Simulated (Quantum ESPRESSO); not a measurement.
# CsBr: optical spectrum from first principles, part 2 of 3

Wanted: where CsBr starts to absorb, how strongly, and its refractive index. The cell comes from an older database entry, whose edges can differ from later determinations, mostly by under a per cent.

Quantum ESPRESSO 7.5; DFT, PBE, plane waves with norm-conserving potentials (PseudoDojo), scalar-relativistic, independent-particle optical response without local fields and without the non-local commutator.

So far. Step 2 (Ground state): There is a gap, 4.53 eV on this mesh (points off the mesh can give less), so no carriers' term is needed.

The database entry behind the starting cell differs from later determinations by our own check (0.1 to 0.3 % short, probably kX units), so it need not match the best structure at ambient conditions.

## (3) Ground state with the final occupations

Level of this step: DFT, PBE, plane waves with norm-conserving potentials (PseudoDojo), scalar-relativistic, ground state (Quantum ESPRESSO).

With the gap or the metal settled, the ground state is repeated with the fitting occupations, and the later steps take its density.

Contents of scf.in:

```
&control
  calculation = 'scf'
  prefix = 'x'
  outdir = './tmp'
  pseudo_dir = './'
  verbosity = 'high'
/
&system
  ibrav = 0
  nat = 2
  ntyp = 2
  ecutwfc = 70
  occupations = 'fixed'
/
&electrons
  conv_thr = 1e-09
  electron_maxstep = 100
/
ATOMIC_SPECIES
  Cs 1.0 Cs.upf
  Br 1.0 Br.upf
CELL_PARAMETERS angstrom
  4.286000000000 0.000000000000 0.000000000000
  0.000000000000 4.286000000000 0.000000000000
  0.000000000000 0.000000000000 4.286000000000
ATOMIC_POSITIONS crystal
  Cs 0.000000000000 0.000000000000 0.000000000000
  Br 0.500000000000 0.500000000000 0.500000000000
K_POINTS automatic
  5 5 5 0 0 0
```

Run with:

```console
$ mpirun -n 4 pw.x -nk 4 -in scf.in
```

The program printed:

```text
[banner, memory and clock lines left out]

     using ibrav=0 with symmetry is DISCOURAGED, use correct ibrav instead

     G-vector sticks info

     bravais-lattice index     =            0
     lattice parameter (alat)  =       8.0994  a.u.
     unit-cell volume          =     531.3163 (a.u.)^3
     number of atoms/cell      =            2
     number of atomic types    =            2
     number of electrons       =        16.00
     number of Kohn-Sham states=            8
     kinetic-energy cutoff     =      70.0000  Ry
     charge density cutoff     =     280.0000  Ry
     scf convergence threshold =      1.0E-09
     mixing beta               =       0.7000
     number of iterations used =            8  plain     mixing
     Exchange-correlation= PBE
                           (   1   4   3   4   0   0   0)

     celldm(1)=   8.099366  celldm(2)=   0.000000  celldm(3)=   0.000000
     celldm(4)=   0.000000  celldm(5)=   0.000000  celldm(6)=   0.000000

     crystal axes: (cart. coord. in units of alat)
               a(1) = (   1.000000   0.000000   0.000000 )
               a(2) = (   0.000000   1.000000   0.000000 )
               a(3) = (   0.000000   0.000000   1.000000 )

     reciprocal axes: (cart. coord. in units 2 pi/alat)
               b(1) = (  1.000000  0.000000  0.000000 )
               b(2) = (  0.000000  1.000000  0.000000 )
               b(3) = (  0.000000  0.000000  1.000000 )

     ./Cs.upf
     Pseudo is Norm-conserving + core correction, Zval =  9.0
     Generated using ONCVPSP code by D. R. Hamann
     Using radial grid of 2414 points,  8 beta functions with:
                l(1) =   0
                l(2) =   0
                l(3) =   1
                l(4) =   1
                l(5) =   2
                l(6) =   2
                l(7) =   3
                l(8) =   3

     ./Br.upf
     Pseudo is Norm-conserving + core correction, Zval =  7.0
     Generated using ONCVPSP code by D. R. Hamann
     Using radial grid of 1098 points,  6 beta functions with:
                l(1) =   0
                l(2) =   0
                l(3) =   1
                l(4) =   1
                l(5) =   2
                l(6) =   2

     atomic species   valence    mass     pseudopotential
     Cs                9.00     1.00000     Cs( 1.00)
     Br                7.00     1.00000     Br( 1.00)

     48 Sym. Ops., with inversion, found

                                    s                        frac. trans.

     [... symmetry matrices left out ...]
   Cartesian axes

     site n.     atom                  positions (alat units)
         1        Cs     tau(   1) = (   0.0000000   0.0000000   0.0000000  )
         2        Br     tau(   2) = (   0.5000000   0.5000000   0.5000000  )

   Crystallographic axes

     site n.     atom                  positions (cryst. coord.)
         1        Cs     tau(   1) = (  0.0000000  0.0000000  0.0000000  )
         2        Br     tau(   2) = (  0.5000000  0.5000000  0.5000000  )

     number of k points=    10
                       cart. coord. in units 2pi/alat
        k(    1) = (   0.0000000   0.0000000   0.0000000), wk =   0.0160000
        k(    2) = (   0.0000000   0.0000000   0.2000000), wk =   0.0960000
        k(    3) = (   0.0000000   0.0000000   0.4000000), wk =   0.0960000
        k(    4) = (   0.0000000   0.2000000   0.2000000), wk =   0.1920000
        k(    5) = (   0.0000000   0.2000000   0.4000000), wk =   0.3840000
        k(    6) = (   0.0000000   0.4000000   0.4000000), wk =   0.1920000
        k(    7) = (   0.2000000   0.2000000   0.2000000), wk =   0.1280000
        k(    8) = (   0.2000000   0.2000000   0.4000000), wk =   0.3840000
        k(    9) = (   0.2000000   0.4000000   0.4000000), wk =   0.3840000
        k(   10) = (   0.4000000   0.4000000   0.4000000), wk =   0.1280000

                       cryst. coord.
        k(    1) = (   0.0000000   0.0000000   0.0000000), wk =   0.0160000
        k(    2) = (   0.0000000   0.0000000   0.2000000), wk =   0.0960000
        k(    3) = (   0.0000000   0.0000000   0.4000000), wk =   0.0960000
        k(    4) = (   0.0000000   0.2000000   0.2000000), wk =   0.1920000
        k(    5) = (   0.0000000   0.2000000   0.4000000), wk =   0.3840000
        k(    6) = (   0.0000000   0.4000000   0.4000000), wk =   0.1920000
        k(    7) = (   0.2000000   0.2000000   0.2000000), wk =   0.1280000
        k(    8) = (   0.2000000   0.2000000   0.4000000), wk =   0.3840000
        k(    9) = (   0.2000000   0.4000000   0.4000000), wk =   0.3840000
        k(   10) = (   0.4000000   0.4000000   0.4000000), wk =   0.1280000

     Dense  grid:    42115 G-vectors     FFT dimensions: (  45,  45,  45)

     Initial potential from superposition of free atoms

     starting charge      15.9618, renormalised to      16.0000
     Starting wfcs are    9 randomized atomic wfcs

     Self-consistent Calculation

     iteration #  1     ecut=    70.00 Ry     beta= 0.70
     Davidson diagonalization with overlap

            59 MiB given to the printing process from OS
            28 MiB allocation reported by mallinfo(arena+hblkhd)
------------------
     ethr =  1.00E-02,  avg # of iterations =  1.1

     Threshold (ethr) on eigenvalues was too large:
     Diagonalizing with lowered threshold

     Davidson diagonalization with overlap

            62 MiB given to the printing process from OS
            30 MiB allocation reported by mallinfo(arena+hblkhd)
------------------
     ethr =  3.98E-04,  avg # of iterations =  1.9

     total energy              =     -78.45716948 Ry
     estimated scf accuracy    <       0.05547668 Ry

     iteration #  2     ecut=    70.00 Ry     beta= 0.70
     Davidson diagonalization with overlap

            73 MiB given to the printing process from OS
            42 MiB allocation reported by mallinfo(arena+hblkhd)
------------------
     ethr =  3.47E-04,  avg # of iterations =  2.3

     total energy              =     -78.47617624 Ry
     estimated scf accuracy    <       0.01382115 Ry

     iteration #  3     ecut=    70.00 Ry     beta= 0.70
     Davidson diagonalization with overlap

            74 MiB given to the printing process from OS
            43 MiB allocation reported by mallinfo(arena+hblkhd)
------------------
     ethr =  8.64E-05,  avg # of iterations =  2.0

     total energy              =     -78.47837365 Ry
     estimated scf accuracy    <       0.00034795 Ry

     iteration #  4     ecut=    70.00 Ry     beta= 0.70
     Davidson diagonalization with overlap

            75 MiB given to the printing process from OS
            45 MiB allocation reported by mallinfo(arena+hblkhd)
------------------
     ethr =  2.17E-06,  avg # of iterations =  5.0

     total energy              =     -78.47857967 Ry
     estimated scf accuracy    <       0.00012728 Ry

     iteration #  5     ecut=    70.00 Ry     beta= 0.70
     Davidson diagonalization with overlap

            77 MiB given to the printing process from OS
            46 MiB allocation reported by mallinfo(arena+hblkhd)
------------------
     ethr =  7.96E-07,  avg # of iterations =  2.7

     total energy              =     -78.47861404 Ry
     estimated scf accuracy    <       0.00000035 Ry

     iteration #  6     ecut=    70.00 Ry     beta= 0.70
     Davidson diagonalization with overlap

            78 MiB given to the printing process from OS
            47 MiB allocation reported by mallinfo(arena+hblkhd)
------------------
     ethr =  2.21E-09,  avg # of iterations = 11.2

     total energy              =     -78.47861782 Ry
     estimated scf accuracy    <       0.00000181 Ry

     iteration #  7     ecut=    70.00 Ry     beta= 0.70
     Davidson diagonalization with overlap

            79 MiB given to the printing process from OS
            49 MiB allocation reported by mallinfo(arena+hblkhd)
------------------
     ethr =  2.21E-09,  avg # of iterations =  2.9

     total energy              =     -78.47861804 Ry
     estimated scf accuracy    <       0.00000008 Ry

     iteration #  8     ecut=    70.00 Ry     beta= 0.70
     Davidson diagonalization with overlap

            81 MiB given to the printing process from OS
            50 MiB allocation reported by mallinfo(arena+hblkhd)
------------------
     ethr =  4.87E-10,  avg # of iterations =  3.0

     total energy              =     -78.47861807 Ry
     estimated scf accuracy    <          4.6E-09 Ry

     iteration #  9     ecut=    70.00 Ry     beta= 0.70
     Davidson diagonalization with overlap

            82 MiB given to the printing process from OS
            51 MiB allocation reported by mallinfo(arena+hblkhd)
------------------
     ethr =  2.90E-11,  avg # of iterations =  5.2

     End of self-consistent calculation

          k = 0.0000 0.0000 0.0000 (  5257 PWs)   bands (ev):

   -16.6365  -9.2380  -3.2271  -3.2271  -3.2271   3.1297   3.1297   3.1297

     occupation numbers
     1.0000   1.0000   1.0000   1.0000   1.0000   1.0000   1.0000   1.0000

          k = 0.0000 0.0000 0.2000 (  5245 PWs)   bands (ev):

   -16.6180  -9.2432  -3.3706  -3.1909  -3.1909   2.5838   3.0601   3.0601

     occupation numbers
     1.0000   1.0000   1.0000   1.0000   1.0000   1.0000   1.0000   1.0000

          k = 0.0000 0.0000 0.4000 (  5234 PWs)   bands (ev):

   -16.5878  -9.2539  -3.5767  -3.1307  -3.1307   1.9089   2.9428   2.9428

     occupation numbers
     1.0000   1.0000   1.0000   1.0000   1.0000   1.0000   1.0000   1.0000

          k = 0.0000 0.2000 0.2000 (  5263 PWs)   bands (ev):

   -16.6005  -9.2330  -3.4429  -3.3013  -3.1593   2.4619   2.8779   3.0383

     occupation numbers
     1.0000   1.0000   1.0000   1.0000   1.0000   1.0000   1.0000   1.0000

          k = 0.0000 0.2000 0.4000 (  5242 PWs)   bands (ev):

   -16.5718  -9.2180  -3.6431  -3.3737  -3.1069   2.1350   2.7834   2.9971

     occupation numbers
     1.0000   1.0000   1.0000   1.0000   1.0000   1.0000   1.0000   1.0000

          k = 0.0000 0.4000 0.4000 (  5262 PWs)   bands (ev):

   -16.5455  -9.1584  -3.7647  -3.7136  -3.0676   2.4511   2.5962   3.0886

     occupation numbers
     1.0000   1.0000   1.0000   1.0000   1.0000   1.0000   1.0000   1.0000

     [... further k points left out ...]

     highest occupied level (ev):     3.1297

!    total energy              =     -78.47861807 Ry
     estimated scf accuracy    <          6.0E-10 Ry

     The total energy is the sum of the following terms:
     one-electron contribution =      -5.04750820 Ry
     hartree contribution      =       8.82679438 Ry
     xc contribution           =     -24.24193180 Ry
     ewald contribution        =     -58.01597245 Ry

     convergence has been achieved in   9 iterations

     XML data file, charge density, pseudopotentials, collected wavefunctions

                                        0.00s GPU  (     139 calls)
```

Elapsed: 4 s, on 4 MPI ranks of Arm Neoverse V1, shared host; peak memory 0.08 GiB.

## (4) Bands on the whole mesh, 8×8×8

The response needs many more empty bands than the density does.

This step: DFT, PBE, plane waves with norm-conserving potentials (PseudoDojo), scalar-relativistic, bands at fixed density (Quantum ESPRESSO 7.5).

nscf.in, as its differences from scf.in of step 3:

```diff
@@ -1,3 +1,3 @@
 &control
-  calculation = 'scf'
+  calculation = 'nscf'
   prefix = 'x'
@@ -5,3 +5,2 @@
   pseudo_dir = './'
-  verbosity = 'high'
 /
@@ -13,2 +12,5 @@
   occupations = 'fixed'
+  nbnd = 39
+  nosym = .true.
+  noinv = .true.
 /
@@ -17,2 +19,3 @@
   electron_maxstep = 100
+  diago_full_acc = .true.
 /
@@ -29,2 +32,2 @@
 K_POINTS automatic
-  5 5 5 0 0 0
+  8 8 8 0 0 0
```

Run with:

```console
$ mpirun -n 4 pw.x -nk 4 -in nscf.in
```

The program printed:

```text
[banner, memory and clock lines left out]

     Atomic positions and unit cell read from directory:

     G-vector sticks info

     bravais-lattice index     =            0
     lattice parameter (alat)  =       8.0994  a.u.
     unit-cell volume          =     531.3163 (a.u.)^3
     number of atoms/cell      =            2
     number of atomic types    =            2
     number of electrons       =        16.00
     number of Kohn-Sham states=           39
     kinetic-energy cutoff     =      70.0000  Ry
     charge density cutoff     =     280.0000  Ry
     Exchange-correlation= PBE
                           (   1   4   3   4   0   0   0)

     celldm(1)=   8.099366  celldm(2)=   0.000000  celldm(3)=   0.000000
     celldm(4)=   0.000000  celldm(5)=   0.000000  celldm(6)=   0.000000

     crystal axes: (cart. coord. in units of alat)
               a(1) = (   1.000000   0.000000   0.000000 )
               a(2) = (   0.000000   1.000000   0.000000 )
               a(3) = (   0.000000   0.000000   1.000000 )

     reciprocal axes: (cart. coord. in units 2 pi/alat)
               b(1) = (  1.000000  0.000000  0.000000 )
               b(2) = (  0.000000  1.000000  0.000000 )
               b(3) = (  0.000000  0.000000  1.000000 )

     ./Cs.upf
     Pseudo is Norm-conserving + core correction, Zval =  9.0
     Generated using ONCVPSP code by D. R. Hamann
     Using radial grid of 2414 points,  8 beta functions with:
                l(1) =   0
                l(2) =   0
                l(3) =   1
                l(4) =   1
                l(5) =   2
                l(6) =   2
                l(7) =   3
                l(8) =   3

     ./Br.upf
     Pseudo is Norm-conserving + core correction, Zval =  7.0
     Generated using ONCVPSP code by D. R. Hamann
     Using radial grid of 1098 points,  6 beta functions with:
                l(1) =   0
                l(2) =   0
                l(3) =   1
                l(4) =   1
                l(5) =   2
                l(6) =   2

     atomic species   valence    mass     pseudopotential
     Cs                9.00     1.00000     Cs( 1.00)
     Br                7.00     1.00000     Br( 1.00)

     No symmetry found

   Cartesian axes

     site n.     atom                  positions (alat units)
         1        Cs     tau(   1) = (   0.0000000   0.0000000   0.0000000  )
         2        Br     tau(   2) = (   0.5000000   0.5000000   0.5000000  )

     number of k points=   512

     Number of k-points >= 100: set verbosity='high' to print them.

     Dense  grid:    42115 G-vectors     FFT dimensions: (  45,  45,  45)

     The potential is recalculated from file :

     Starting wfcs are    9 randomized atomic wfcs +   30 random wfcs

     Band Structure Calculation
     Davidson diagonalization with overlap
     c_bands:  1 eigenvalues not converged
     c_bands:  1 eigenvalues not converged
     c_bands:  1 eigenvalues not converged

     ethr =  6.25E-12,  avg # of iterations = 61.1

     End of band structure calculation

     Number of k-points >= 100: set verbosity='high' to print the bands.

     highest occupied, lowest unoccupied level (ev):     3.1299    7.6572

     XML data file, pseudopotentials, collected wavefunctions

                                        0.00s GPU  (    8347 calls)

[... left out ...]
nverged
     c_bands:  1 eigenvalues not converged

     ethr =  6.25E-12,  avg # of iterations = 61.1

     End of band structure calculation

     Number of k-points >= 100: set verbosity='high' to print the bands.

     highest occupied, lowest unoccupied level (ev):     3.1299    7.6572

     XML data file, pseudopotentials, collected wavefunctions

                                        0.00s GPU  (    8347 calls)
```

The job ended after 8.8 min (4 MPI ranks; peak memory 0.07 GiB; 35 min of CPU time).

(Continued in part 3 of 3.)

[Machine, clock, banner and «Message from routine» lines are left out of the logs.]

[Logs are printed without paths, hosts, clocks, repeated set-up lines and the standing remarks that a program may print on its own settings, such as how far it seeks lower states.]

[Hosts, paths, dates, database ids (printed as entryN), source tags and the programs' standing remarks are cut or masked in the printed files.]
